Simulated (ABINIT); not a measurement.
# Beyond one shot: KF (Pm-3m), part 2 of 2

Aim: iterate the self-energy on KF (Pm-3m) and follow the gap from cycle to cycle.

ABINIT 10.8.3; LDA and many-body steps on it, plane waves. Known limits of the many-body steps: not at the basis limit; coarse k mesh.

So far. Step 10 (evGW, cycle 1): Against G0W0 in ABINIT (4×4×4 mesh, 40 bands, screening to 106.1 eV, Godby-Needs plasmon pole), the gap moves by +1.724 eV. Step 13 (evGW, cycle 2): Against the cycle before, the gap moves by +0.146 eV.

### Step 16. evGW, cycle 3

This step: evGW on LDA, plane waves, norm-conserving pseudopotentials.

The input, run.abi:

```
acell 3*1.0 Angstrom
rprim 
  3.258955000000 0.000000000000 0.000000000000
  0.000000000000 3.258955000000 0.000000000000
  0.000000000000 0.000000000000 3.258955000000
ntypat 2
znucl 19 9
natom 2
typat 1 2
xred 
  0.000000000000 0.000000000000 0.000000000000
  0.500000000000 0.500000000000 0.500000000000
pp_dirpath "pseudos"
pseudos "K.upf, F.upf"
ecut 36
ngkpt 4 4 4
nshiftk 1
shiftk 0 0 0
kptopt 1
chksymbreak 0
istwfk *1
occopt 1
irdwfk 1
optdriver 4
nband 40
gwcalctyp 10
ecutsigx 36
symsigma 1
nkptgw 10
kptgw 
  0.0000000000 0.0000000000 0.0000000000
  0.2500000000 0.0000000000 0.0000000000
  0.5000000000 0.0000000000 0.0000000000
  0.2500000000 0.2500000000 0.0000000000
  0.5000000000 0.2500000000 0.0000000000
  0.5000000000 0.5000000000 0.0000000000
  0.2500000000 0.2500000000 0.2500000000
  0.5000000000 0.2500000000 0.2500000000
  0.5000000000 0.5000000000 0.2500000000
  0.5000000000 0.5000000000 0.5000000000
bdgw 
  1 14
  1 14
  1 14
  1 14
  1 14
  1 14
  1 14
  1 14
  1 14
  1 14
ecuteps 3.9
irdscr 1
ppmodel 1
irdqps 1
indata_prefix "in"
outdata_prefix "out"
tmpdata_prefix "tmp"
```

The run is started by

```console
> OMP_NUM_THREADS=1 mpirun -n 4 abinit run.abi > log
```

It took 18 s on 4 MPI ranks of Arm Neoverse V2, shared host; peak memory 0.88 GiB.

Numbers from this step:

```
quasiparticle gap on the mesh                         : 11.84 eV
gap of the density functional on the mesh             : 5.937 eV
k of the valence top                                  : 0.5, 0.5, 0
k of the conduction bottom                            : 0, 0, 0
least direct quasiparticle gap on the computed points : 11.89 eV
```

Against the cycle before, the gap moves by +0.018 eV.

### Step 17. Screening, 4×4×4 mesh, 40 bands, screening to 106.1 eV

This step: RPA screening on LDA, plane waves, norm-conserving pseudopotentials.

The input, run.abi:

```
acell 3*1.0 Angstrom
rprim 
  3.258955000000 0.000000000000 0.000000000000
  0.000000000000 3.258955000000 0.000000000000
  0.000000000000 0.000000000000 3.258955000000
ntypat 2
znucl 19 9
natom 2
typat 1 2
xred 
  0.000000000000 0.000000000000 0.000000000000
  0.500000000000 0.500000000000 0.500000000000
pp_dirpath "pseudos"
pseudos "K.upf, F.upf"
ecut 36
ngkpt 4 4 4
nshiftk 1
shiftk 0 0 0
kptopt 1
chksymbreak 0
istwfk *1
occopt 1
irdwfk 1
optdriver 3
nband 40
ecuteps 3.9
inclvkb 2
awtr 1
symchi 1
gwcalctyp 10
mbpt_sciss 6.677 eV
nqptdm 1
qptdm 
  0 0 0
indata_prefix "in"
outdata_prefix "out"
tmpdata_prefix "tmp"
```

The job ended after 2.4 s (4 MPI ranks; peak memory 0.12 GiB; 9.2 s of CPU time).

Numbers from this step:

| Quantity | Value |
| --- | --- |
| ε∞ with local fields, on this mesh, along the program's q direction | 1.763 |
| the same without local fields | 1.886 |
| plasma frequency | 25.25 eV |
| plane waves in the screening matrix | 81 |

This screening uses the functional's bands under a rigid shift, the mean opening of the cycle before.

### Step 18. Screening, 4×4×4 mesh, 40 bands, screening to 106.1 eV

This step: RPA screening on LDA from quasiparticle energies, plane waves, norm-conserving pseudopotentials.

run.abi, as its differences from that of step 17:

```diff
@@ -29,7 +29,15 @@
 symchi 1
+irdqps 1
 gwcalctyp 10
-mbpt_sciss 6.677 eV
-nqptdm 1
+nqptdm 9
 qptdm 
-  0 0 0
+  0.2500000000 0.0000000000 0.0000000000
+  0.5000000000 0.0000000000 0.0000000000
+  0.2500000000 0.2500000000 0.0000000000
+  0.5000000000 0.2500000000 0.0000000000
+  0.5000000000 0.5000000000 0.0000000000
+  0.2500000000 0.2500000000 0.2500000000
+  0.5000000000 0.2500000000 0.2500000000
+  0.5000000000 0.5000000000 0.2500000000
+  0.5000000000 0.5000000000 0.5000000000
 indata_prefix "in"
```

The input, mrgscr.stdin:

```
2
merged
q0_SCR
out_SCR
1
```

The run is started by

```console
> OMP_NUM_THREADS=1 mpirun -n 4 abinit run.abi > log; mrgscr < mrgscr.stdin
```

Elapsed: 4.8 s, on 4 MPI ranks; peak memory 0.44 GiB; 19 s of CPU time.

Numbers from this step:

```yaml
plasma_frequency: 25.25 eV
plane_waves_in_the_screening_matrix: 81
```

This screening reads the quasiparticle levels of the cycle before.

### Step 19. evGW, cycle 4

This step: evGW on LDA, plane waves, norm-conserving pseudopotentials.

run.abi, as its differences from that of step 18:

```diff
@@ -23,12 +23,10 @@
 irdwfk 1
-optdriver 3
+optdriver 4
 nband 40
-ecuteps 3.9
-inclvkb 2
-awtr 1
-symchi 1
-irdqps 1
 gwcalctyp 10
-nqptdm 9
-qptdm 
+ecutsigx 36
+symsigma 1
+nkptgw 10
+kptgw 
+  0.0000000000 0.0000000000 0.0000000000
   0.2500000000 0.0000000000 0.0000000000
@@ -42,2 +40,17 @@
   0.5000000000 0.5000000000 0.5000000000
+bdgw 
+  1 14
+  1 14
+  1 14
+  1 14
+  1 14
+  1 14
+  1 14
+  1 14
+  1 14
+  1 14
+ecuteps 3.9
+irdscr 1
+ppmodel 1
+irdqps 1
 indata_prefix "in"
```

The run is started by

```console
> OMP_NUM_THREADS=1 mpirun -n 4 abinit run.abi > log
```

Elapsed: 18 s, on 4 MPI ranks; peak memory 0.88 GiB.

This step gave:

| Item | Value |
| --- | --- |
| quasiparticle gap on the mesh | 11.85 eV |
| gap of the density functional on the mesh | 5.937 eV |
| k of the valence top | 0.5, 0.5, 0 |
| k of the conduction bottom | 0, 0, 0 |
| least direct quasiparticle gap on the computed points | 11.90 eV |

Against the cycle before, the gap moves by +0.003 eV.

### Step 20. Side by side

Times are wall times on 4 MPI ranks of Arm Neoverse V2, shared host, good to a factor of about two. A run's time includes the screening step that it read.

```
           run   mesh  bands  screening cutoff (eV)  DFT gap (eV)  gap on the mesh (eV)  direct (eV)  ε∞ used   time
          G0W0  4×4×4     40                  106.1         5.937                 9.954       10.014     2.10  8.2 s
evGW0, cycle 1  4×4×4     40                  106.1         5.937                10.695       10.755     2.10   23 s
evGW0, cycle 2  4×4×4     40                  106.1         5.937                10.602       10.660     2.10   23 s
evGW0, cycle 3  4×4×4     40                  106.1         5.937                10.597       10.655     2.10   23 s
 evGW, cycle 1  4×4×4     40                  106.1         5.937                11.678       11.730     1.81   25 s
 evGW, cycle 2  4×4×4     40                  106.1         5.937                11.824       11.876     1.77   25 s
 evGW, cycle 3  4×4×4     40                  106.1         5.937                11.842       11.894     1.76   25 s
 evGW, cycle 4  4×4×4     40                  106.1         5.937                11.845       11.897     1.76   25 s
```

### Step 21. Outcome

```yaml
g0w0: 9.954 eV
evgw0_cycle_1: 10.695 eV
evgw0_cycle_2: 10.602 eV
evgw0_cycle_3: 10.597 eV
evgw_cycle_1: 11.678 eV
evgw_cycle_2: 11.824 eV
evgw_cycle_3: 11.842 eV
evgw_cycle_4: 11.845 eV
known_limits: not at the basis limit; coarse k mesh
```

What this shows: Only the bands that the input lists are updated; the others, empty or deep, keep the functional's energies or take a rigid shift. The evGW loop starts from the last levels of evGW0, so its cycles and time come on top of those. evGW0 ends at 10.60 eV, +0.64 eV from G0W0, after 3 cycles that took 53 s beside the first screening; the last moved the gap by 0.005 eV. evGW ends at 11.85 eV, +1.89 eV from G0W0, after 4 cycles that took 100 s beside the first screening; the last moved the gap by 0.003 eV. The first cycle of evGW0 takes the full correction, without the factor Z, so it overshoots the one-shot value. Bands and cutoff are finite, so the gap is not at the basis limit. The miss can reach some tenths of an eV and take either sign; the mesh is an error of its own. The 4×4×4 mesh is coarse for this cell, which bears on the long-range parts of exchange and screening. In the updated screening the q = 0 part is built from Kohn-Sham bands under a rigid shift, the other q from the quasiparticle levels.

[Paths, hosts, dates, memory and timing lines, banners, echoed tables and standing remarks are left out of the program output.]

[Logs are printed without paths, hosts, clocks, repeated set-up lines and the standing remarks that a program may print on its own settings, such as how far it seeks lower states.]

[Runs of the session that timed out or met a known fault of the program may be left out.]

[Hosts, paths, dates, database ids (printed as entryN), source tags and the programs' standing remarks are cut or masked in the printed files.]

[G0W0 gaps are taken among the corrected bands and points alone; a level outside them can change the order at an edge.]

[Where the unnamed code stands beside ABINIT at settings called matched, ABINIT's density can come from a denser mesh and the files from another edition; pairs whose starting gaps differed by over 0.03 eV were left out, so agreement reads better than it is.]
